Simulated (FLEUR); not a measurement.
# GdP: parallel and opposed starts, part 2 of 3

Aim: find out whether GdP carries moments, and which collinear order costs least.

FLEUR MaX-R8.1; PBE with U = 6 eV on Gd f; all-electron FLAPW, Dirac cores, scalar-relativistic bands.

So far, largest spin moment in the muffin-tin sphere (μB): step 2 (start 1: ferro +) 7.05.

### 3. Run 2 (antiferro q=(0,0,1/2) +-)

Reversing part of the moments tests the sign of the couplings between them.

This order needs a doubled cell of 4 atoms. The mesh is halved along the doubled vector, so that both cells sample the same points. The k list default-1 (kpts.xml, not shown) is a Γ-centred 10×10×5 mesh.

inp.xml

```
<?xml version="1.0" encoding="UTF-8" standalone="no"?>
<fleurInput fleurInputVersion="0.39">
   <comment>
      GdP
   </comment>
   <calculationSetup>
      <cutoffs Kmax="3.6" Gmax="10.8" GmaxXC="10.8" numbands="0"/>
      <scfLoop itmax="120" minDistance="0.0001" maxIterBroyd="15" imix="Anderson" alpha="0.05" precondParam="0.0" spinf="2.0" sdNocoIR="T"/>
      <coreElectrons ctail="T" frcor="F" kcrel="0" coretail_lmax="0"/>
      <xcFunctional name="pbe" relativisticCorrections="F"/>
      <magnetism jspins="2"/>
      <soc l_soc="F" theta="0.0" phi="0.0" spav="F"/>
      <expertModes spex="0" secvar="F"/>
      <geometryOptimization l_f="F" forcealpha="1.0" forcemix="BFGS" epsdisp="0.00001" epsforce="0.00001"/>
      <ldaU l_linMix="F" mixParam="0.05" spinf="1.0"/>
   </calculationSetup>
   <cell>
      <bzIntegration valenceElectrons="46.0" mode="hist" fermiSmearingEnergy="0.00183747">
         <kPointListSelection listName="default-1"/>
         <xi:include xmlns:xi="http://www.w3.org/2001/XInclude" href="kpts.xml"> </xi:include>
      </bzIntegration>
      <xi:include xmlns:xi="http://www.w3.org/2001/XInclude" href="sym.xml"> </xi:include>
      <bulkLattice scale="1.0">
         <bravaisMatrix>
            <row-1>    0.0000000000000000     5.4233959069468174     5.4233959069468174</row-1>
            <row-2>    5.4233959069468174     0.0000000000000000     5.4233959069468174</row-2>
            <row-3>   10.8467918138936348    10.8467918138936348     0.0000000000000000</row-3>
         </bravaisMatrix>
      </bulkLattice>
   </cell>
   <atomSpecies>
      <species name="Gadolinium7.000" element="Gd" atomicNumber="64">
         <mtSphere radius="2.8" gridPoints="925" logIncrement="0.014"/>
         <atomicCutoffs lmax="10" lnonsphr="8"/>
         <electronConfig flipSpins="F">
            <coreConfig>(1s1/2) (2s1/2) (2p1/2) (2p3/2) (3s1/2) (3p1/2) (3p3/2) (4s1/2) (3d3/2) (3d5/2) (4p1/2) (4p3/2) (4d3/2) (4d5/2)</coreConfig>
            <valenceConfig>(5s1/2) (5p1/2) (5p3/2) (6s1/2) (4f5/2) (4f7/2) (5d3/2) (5d5/2)</valenceConfig>
            <stateOccupation state="(4f5/2)" spinUp="2.5" spinDown="0.5"/>
            <stateOccupation state="(4f7/2)" spinUp="4.0" spinDown="0.0"/>
            <stateOccupation state="(5d3/2)" spinUp="0.4" spinDown="0.0"/>
            <stateOccupation state="(5d5/2)" spinUp="0.6" spinDown="0.0"/>
         </electronConfig>
         <energyParameters s="6" p="6" d="5" f="4"/>
         <ldaU l="3" U="6.0" J="0.0" l_amf="F"/>
         <lo type="SCLO" l="0" n="5" eDeriv="0"/>
         <lo type="SCLO" l="1" n="5" eDeriv="0"/>
      </species>
      <species name="Gadolinium-7.000" element="Gd" atomicNumber="64">
         <mtSphere radius="2.8" gridPoints="925" logIncrement="0.014"/>
         <atomicCutoffs lmax="10" lnonsphr="8"/>
         <electronConfig flipSpins="F">
            <coreConfig>(1s1/2) (2s1/2) (2p1/2) (2p3/2) (3s1/2) (3p1/2) (3p3/2) (4s1/2) (3d3/2) (3d5/2) (4p1/2) (4p3/2) (4d3/2) (4d5/2)</coreConfig>
            <valenceConfig>(5s1/2) (5p1/2) (5p3/2) (6s1/2) (4f5/2) (4f7/2) (5d3/2) (5d5/2)</valenceConfig>
            <stateOccupation state="(4f5/2)" spinUp="0.5" spinDown="2.5"/>
            <stateOccupation state="(4f7/2)" spinUp="0.0" spinDown="4.0"/>
            <stateOccupation state="(5d3/2)" spinUp="0.0" spinDown="0.4"/>
            <stateOccupation state="(5d5/2)" spinUp="0.0" spinDown="0.6"/>
         </electronConfig>
         <energyParameters s="6" p="6" d="5" f="4"/>
         <ldaU l="3" U="6.0" J="0.0" l_amf="F"/>
         <lo type="SCLO" l="0" n="5" eDeriv="0"/>
         <lo type="SCLO" l="1" n="5" eDeriv="0"/>
      </species>
      <species name="Phosphorous (P)" element="P" atomicNumber="15">
         <mtSphere radius="2.09" gridPoints="691" logIncrement="0.017"/>
         <atomicCutoffs lmax="8" lnonsphr="6"/>
         <electronConfig flipSpins="F">
            <coreConfig>(1s1/2) (2s1/2) (2p1/2) (2p3/2)</coreConfig>
            <valenceConfig>(3s1/2) (3p1/2) (3p3/2)</valenceConfig>
            <stateOccupation state="(3p1/2)" spinUp="0.500000" spinDown="0.500000"/>
            <stateOccupation state="(3p3/2)" spinUp="1.000000" spinDown="1.000000"/>
         </electronConfig>
         <energyParameters s="3" p="3" d="3" f="4"/>
      </species>
   </atomSpecies>
   <atomGroups>
      <atomGroup species="Gadolinium7.000">
         <relPos label="                   1">.0000000000 .0000000000 .0000000000</relPos>
         <force calculate="T" relaxXYZ="TTT"/>
      </atomGroup>
      <atomGroup species="Gadolinium-7.000">
         <relPos label="                   2">.0000000000 .0000000000 1.000/2.000</relPos>
         <force calculate="T" relaxXYZ="TTT"/>
      </atomGroup>
      <atomGroup species="Phosphorous (P)">
         <relPos label="                   3">1.000/2.000 1.000/2.000 1.000/4.000</relPos>
         <relPos label="                   4">1.000/2.000 1.000/2.000 -1.000/4.000</relPos>
         <force calculate="T" relaxXYZ="TTT"/>
      </atomGroup>
   </atomGroups>
   <output dos="F" band="F" slice="F">
      <bandDOS minEnergy="-.5*Htr" maxEnergy="0.5*Htr" sigma="0.015" storeEVData="T"/>
      <plotting iplot="0" polar="F">
         <plot TwoD="T" vec1="  1.0  0.0  0.0" vec2="  0.0  1.0  0.0" vec3="  0.0  0.0  1.0" zero="  0.0  0.0  0.0" file="plot"/>
      </plotting>
      <moessbauerParams electricFieldGradient="F" isomerShift="F" coreHyperfine="F" valenceHyperfine="F"/>
   </output>
</fleurInput>
```

crystal.txt

```
GdP
&input film=F cartesian=F /
0.00000000000  2.86993751970  2.86993751970
2.86993751970  0.00000000000  2.86993751970
5.73987503940  5.73987503940  0.00000000000
1.8897261246
1.0 1.0 1.0

4
64 0.00000000000  0.00000000000  0.00000000000 : 7.000
64 0.00000000000  0.00000000000  0.50000000000 : -7.000
15 0.50000000000  0.50000000000  0.25000000000
15 0.50000000000  0.50000000000  0.75000000000

&kpt div1=10 div2=10 div3=5 gamma=T /
```

Run with:

```console
$ OMP_NUM_THREADS=1 inpgen -f crystal.txt > inpgen.log  # inp.xml is then edited as shown
$ OMP_NUM_THREADS=1 mpirun -n 4 fleur_MPI > fleur.log
```

What it wrote:

```text
[banner, memory and clock lines left out]
Welcome to FLEUR        (www.flapw.de)
      MaX-Release 8.1          (www.max-centre.eu)

 ========== k-point set info ==========
 Selected k-point list: default-1
 k-point list type: mesh
 0 x 0 x 0
 Number of k points: 144

 ------------Calculation Setup---------------------------
 Number of PE/node        :            4
 Number of OMP-threads    :            1
 k-points in parallel     :            4
 pe's per k-point         :            1
 No of k-point loops      :           36
 Eigenvalue solver        :       lapack
 Number of basis functions:          543
 Approximate size of matrices (H+S) per k-point:         0.004 GB
 Iteration:     1   Distance:      22.72736491 me/bohr^3
 Iteration:     2   Distance:      21.79098093 me/bohr^3
 Iteration:     3   Distance:       7.83797256 me/bohr^3
 Iteration:     4   Distance:       4.17563930 me/bohr^3
 Iteration:     5   Distance:       1.57293276 me/bohr^3
 Iteration:     6   Distance:       0.26811670 me/bohr^3
 Iteration:     7   Distance:       0.23230640 me/bohr^3
 Iteration:     8   Distance:       0.07436967 me/bohr^3
 Iteration:     9   Distance:       0.04992862 me/bohr^3
 Iteration:    10   Distance:       0.01055822 me/bohr^3
 Iteration:    11   Distance:       0.00417576 me/bohr^3
 Iteration:    12   Distance:       0.00169380 me/bohr^3
 Iteration:    13   Distance:       0.00032186 me/bohr^3
 Iteration:    14   Distance:       0.00027051 me/bohr^3
 Iteration:    15   Distance:       0.00005873 me/bohr^3

 ********************************************************************
 Run finished successfully
 Stop message:
   all done
 ********************************************************************

--- out.xml (last complete iteration) ---
<iteration numberForCurrentRun="   15" overallNumber="   15">
         [... left out ...]
         <bandgap value="0.0010353299" units="eV"/>
         <sumValenceSingleParticleEnergies value="-8.5208384037" units="Htr"/>
         <FermiEnergy value="0.2848241616" units="Htr"/>
         <valenceDensity>
            <mtCharges spin="1">
               <mtCharge atomType="1" total="11.5432872" s="1.0794613" p="3.0110562" d="0.4693466" f="6.9791546"/>
               <mtCharge atomType="2" total="4.4598303" s="1.0672426" p="2.9834442" d="0.3653244" f="0.0395887"/>
               <mtCharge atomType="3" total="1.5353763" s="0.5907148" p="0.9332340" d="0.0103025" f="0.0009138"/>
            </mtCharges>
            <mtCharges spin="2">
               <mtCharge atomType="1" total="4.4598304" s="1.0672426" p="2.9834443" d="0.3653244" f="0.0395887"/>
               <mtCharge atomType="2" total="11.5432872" s="1.0794613" p="3.0110562" d="0.4693465" f="6.9791546"/>
               <mtCharge atomType="3" total="1.5353763" s="0.5907148" p="0.9332340" d="0.0103025" f="0.0009138"/>
            </mtCharges>
            <spinDependentCharge spin="1" total="23.0000000" interstitial="3.9261298" mtSpheres="19.0738702"/>
            <spinDependentCharge spin="2" total="23.0000000" interstitial="3.9261298" mtSpheres="19.0738702"/>
            <totalCharge value="46.0000000000"/>
         </valenceDensity>
         [... left out ...]
         <magneticMomentsInMTSpheres units="muBohr">
            <globalMagMoment atomType="1" vec="0.00000   0.00000   7.08346"/>
            <localMagMoment atomType="1" vec="0.00000   0.00000   7.08346"/>
            <globalMagMoment atomType="2" vec="0.00000   0.00000  -7.08346"/>
            <localMagMoment atomType="2" vec="0.00000   0.00000  -7.08346"/>
            <globalMagMoment atomType="3" vec="0.00000   0.00000   0.00000"/>
            <localMagMoment atomType="3" vec="0.00000   0.00000   0.00000"/>
         </magneticMomentsInMTSpheres>
         [... left out ...]
         <totalEnergy value="   -23245.5408689409" units="Htr">
            <sumOfEigenvalues value="   -14264.8013894381">
               <coreElectrons value="-14256.2805510344"/>
               <valenceElectrons value="-8.5208384037"/>
            </sumOfEigenvalues>
            <densityCoulombPotentialIntegral value="-38839.8837929634"/>
            <densityEffectivePotentialIntegral value="-39554.6163004860"/>
            <chargeDenXCDenIntegral value="-547.3317030502"/>
            <FockExchangeEnergyValence value="0.0000000000"/>
            <FockExchangeEnergyCore value="0.0000000000"/>
         [... left out ...]
            <dftUCorrection value="-1.5343638226"/>
            <tkbTimesEntropy value="0.0001191210"/>
            <freeEnergy value="-23245.5409880619"/>
            <extrapolationTo0K value="-23245.5409285014"/>
         </totalEnergy>
         [... left out ...]
         <ldaUDensityMatrixConvergence>
            <distance spin="1" distance="0.000001"/>
            <distance spin="2" distance="0.000001"/>
         </ldaUDensityMatrixConvergence>
         <densityConvergence units="me/bohr^3">
            <chargeDensity spin="1" distance="0.0000328683"/>
            <chargeDensity spin="2" distance="0.0000330109"/>
            <overallChargeDensity distance="0.0000587252"/>
            <spinDensity distance="0.0000298570"/>
         </densityConvergence>
      </iteration>
```

Run time: 2.7 min. Hardware: 4 MPI ranks of Intel Xeon Platinum 8259CL at 2.50GHz (Skylake/Cascade Lake), shared host; peak memory 0.5 GiB; 11 min of CPU time.

Spin moment in the muffin-tin sphere by atom:

```csv
atom,spin moment in the muffin-tin sphere (μB)
Gd1,7.08
Gd2,-7.08
P3,0.00
P4,0.00
```

Numbers from this step:

| Quantity | Value |
| --- | --- |
| free energy | -632543.3943 eV |
| program's band gap on this mesh (in a metal only a level spacing) | 0.001035 eV |
| magnetization | 0 μB |
| final state | antiferromagnetic |

It lies 7.28 meV a seeded atom under the first start, and its largest moment is 7.08 μB against 7.05 μB.

### 4. Start 3: antiferro q=(0,1/2,1/2) +-

Another pattern of signs weighs the neighbour shells otherwise.

The cell is doubled to 4 atoms to hold this order. The mesh is halved along the doubled vector, so that both cells sample the same points. The k list default-1 (kpts.xml, not shown) is a Γ-centred 10×5×10 mesh.

inp.xml, as its differences from that of step 3:

```diff
@@ -25,4 +25,4 @@
             <row-1>    0.0000000000000000     5.4233959069468174     5.4233959069468174</row-1>
-            <row-2>    5.4233959069468174     0.0000000000000000     5.4233959069468174</row-2>
-            <row-3>   10.8467918138936348    10.8467918138936348     0.0000000000000000</row-3>
+            <row-2>   10.8467918138936348     0.0000000000000000    10.8467918138936348</row-2>
+            <row-3>   10.8467918138936348     5.4233959069468174     5.4233959069468174</row-3>
          </bravaisMatrix>
@@ -81,3 +81,3 @@
       <atomGroup species="Gadolinium-7.000">
-         <relPos label="                   2">.0000000000 .0000000000 1.000/2.000</relPos>
+         <relPos label="                   2">.0000000000 1.000/2.000 .0000000000</relPos>
          <force calculate="T" relaxXYZ="TTT"/>
@@ -85,4 +85,7 @@
       <atomGroup species="Phosphorous (P)">
-         <relPos label="                   3">1.000/2.000 1.000/2.000 1.000/4.000</relPos>
-         <relPos label="                   4">1.000/2.000 1.000/2.000 -1.000/4.000</relPos>
+         <relPos label="                   3">1.000/2.000 .0000000000 1.000/2.000</relPos>
+         <force calculate="T" relaxXYZ="TTT"/>
+      </atomGroup>
+      <atomGroup species="Phosphorous (P)">
+         <relPos label="                   4">1.000/2.000 1.000/2.000 1.000/2.000</relPos>
          <force calculate="T" relaxXYZ="TTT"/>
```

crystal.txt

```
GdP
&input film=F cartesian=F /
0.00000000000  2.86993751970  2.86993751970
5.73987503940  0.00000000000  5.73987503940
5.73987503940  2.86993751970  2.86993751970
1.8897261246
1.0 1.0 1.0

4
64 0.00000000000  0.00000000000  0.00000000000 : 7.000
64 0.00000000000  0.50000000000  0.00000000000 : -7.000
15 0.50000000000  0.00000000000  0.50000000000
15 0.50000000000  0.50000000000  0.50000000000

&kpt div1=10 div2=5 div3=10 gamma=T /
```

What it wrote:

```text
[banner, memory and clock lines left out]
Welcome to FLEUR        (www.flapw.de)
      MaX-Release 8.1          (www.max-centre.eu)

 ========== k-point set info ==========
 Selected k-point list: default-1
 k-point list type: mesh
 0 x 0 x 0
 Number of k points: 144

 [... set-up left out ...]
 Iteration:     1   Distance:      22.68315433 me/bohr^3
 Iteration:     2   Distance:      21.74906082 me/bohr^3
 Iteration:     3   Distance:       7.83314646 me/bohr^3
 Iteration:     4   Distance:       4.22046080 me/bohr^3
 Iteration:     5   Distance:       1.58526331 me/bohr^3
[...]
[... left out ...]
            <freeEnergy value="-23245.5406522622"/>
            <extrapolationTo0K value="-23245.5405915466"/>
         </totalEnergy>
         [... left out ...]
         <ldaUDensityMatrixConvergence>
            <distance spin="1" distance="0.000001"/>
            <distance spin="2" distance="0.000001"/>
         </ldaUDensityMatrixConvergence>
         <densityConvergence units="me/bohr^3">
            <chargeDensity spin="1" distance="0.0000455764"/>
            <chargeDensity spin="2" distance="0.0000455765"/>
            <overallChargeDensity distance="0.0000701347"/>
            <spinDensity distance="0.0000582234"/>
         </densityConvergence>
      </iteration>
```

Run time: 3.1 min. Hardware: 4 MPI ranks; peak memory 0.52 GiB; 12 min of CPU time.

Spin moment in the muffin-tin sphere by atom:

```csv
atom,spin moment in the muffin-tin sphere (μB)
Gd1,7.07
Gd2,-7.07
P3,0.03
P4,-0.03
```

Read from the output:

- free energy: -632543.3852 eV
- program's band gap on this mesh (in a metal only a level spacing): 0.007580 eV
- magnetization: 0 μB
- final state: antiferromagnetic

It lies 2.71 meV a seeded atom under the first start, and its largest moment is 7.07 μB against 7.05 μB.

[end of part 2 of 3]

[Logs and program files are shortened in this print: banners, set-up blocks, solver, clock and traceback lines can be left out without a mark of their own.]

[Logs are printed without paths, hosts, clocks, repeated set-up lines and the standing remarks that a program may print on its own settings, such as how far it seeks lower states.]

[Hosts, paths, dates, database ids (printed as entryN), source tags and the programs' standing remarks are cut or masked in the printed files.]

[Where a cell is said to come from a database of computed structures, the database is the Materials Project.]
